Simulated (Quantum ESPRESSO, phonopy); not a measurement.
## Be2C: optical frequency at Gamma without the LO-TO term, mode 4 against V/V0, fitted and tested on a withheld row

The database entry behind the starting cell differs from later determinations by our own check (0.1 to 0.3 % short, probably kX units), so it need not match the best structure at ambient conditions.

System: Be2C, 2 Be and 1 C in the cell, space group Fm-3m. Cell as run: a = 3.063, b = 3.063, c = 3.063 Å, angles 60.0, 60.0, 60.0°, 3 atoms. From the study “Be2C (Fm-3m): phonons against volume”.

Method: DFT PBE, scalar-relativistic, plane waves, GBRV ultrasoft pseudopotentials (Quantum ESPRESSO 7.5). Settings shared by all rows: cutoff 45 Ry. The q-mesh is coarse, and the expansion can converge slowly with it. The printed pressures lie 0.14 GPa below −dE/dV of the same runs on average, in a series that spans 16 GPa: energy and stress disagree, as they do when the basis is incomplete, so the pressures are not converged.

The table, with one value held back:

| V/V0 | optical frequency at Gamma without the LO-TO term, mode 4 (cm⁻¹) |
| --- | --- |
| 0.97 | ? |
| 0.985 | 654.14 |
| 1 | 636.34 |
| 1.015 | 618.89 |
| 1.03 | 601.81 |
| 1.05 | 579.46 |

**Question.** Fit the rows given and predict the optical frequency at Gamma without the LO-TO term, mode 4 at V/V0 = 0.97.

**Law.** A mode with a constant Grüneisen parameter γ obeys ln ω = const − γ ln V, a straight line in u = ln(V/1.015). In symbols, ln ω = c0 + c1 u, with optical frequency at Gamma without the LO-TO term, mode 4 in cm⁻¹.

**Fit.** Least squares on 5 rows: the means are 7.3620e-4 for u and 6.42578 for ln ω; the sums about the means are Sxx = 0.00248365 and Sxy = -0.00470973. So c1 = Sxy/Sxx = -1.8963 and c0 = 6.42578 − c1 × 7.3620e-4 = 6.42718.

| V/V0 | u | ln ω | computed | fit | computed − fit |
| --- | --- | --- | --- | --- | --- |
| 0.985 | -0.030002 | 6.4833 | 654.14 | 654.632 | -0.492 |
| 1 | -0.014889 | 6.4557 | 636.34 | 636.137 | 0.203 |
| 1.015 | 0 | 6.4279 | 618.89 | 618.428 | 0.462 |
| 1.03 | 0.01467 | 6.3999 | 601.81 | 601.461 | 0.349 |
| 1.05 | 0.033902 | 6.3621 | 579.46 | 579.921 | -0.461 |

The slope gives γ = −c1 = 1.9: the frequency falls as the cell expands.

**Prediction.** At V/V0 = 0.97, u = -0.045348, the fit gives ln ω = 6.5132, so the law predicts 673.962 cm⁻¹. The computed value is 672.57 cm⁻¹, 1.392 below the prediction (0.2 % of it). The row lies beyond the fitted rows, so this is an extrapolation.

Measured cost of this study's runs, whether or not they are used above (PBE, Be2C, cutoff 45 Ry), on shared hosts:

| program | run | atoms | k-mesh | supercell | hardware | runs | wall time |
| --- | --- | --- | --- | --- | --- | --- | --- |
| Quantum ESPRESSO's pw.x | SCF | 3 | 8×8×8 | – | 8 MPI ranks of Arm Neoverse V1 | 1 | 1.5 s |
| Quantum ESPRESSO's pw.x | cell relaxation | 3 | 12×12×12 | – | 8 MPI ranks of Arm Neoverse V1 | 1 | 5.4 s |
| Quantum ESPRESSO's pw.x | SCF | 3 | 12×12×12 | – | 8 MPI ranks of Arm Neoverse V1 | 6 | 2.2 to 3 s each |
| Quantum ESPRESSO's ph.x | phonons by linear response | 3 | 12×12×12 | – | 8 MPI ranks of Arm Neoverse V1 | 6 | 30 to 32 s each |
| Quantum ESPRESSO's pw.x | SCF | 24 in the unit cell | 4×4×4 | 2×2×2 | 4 MPI ranks of Arm Neoverse V1 | 7 | 82 s to 2 min each |

Each time is that of one step. Some steps read the files of earlier runs, which need not all be listed here.

[Hosts, paths, dates, database ids (printed as entryN), source tags and the programs' standing remarks are cut or masked in the printed files.]

[A step with changed settings may run another functional than the one named; its input shows which.]
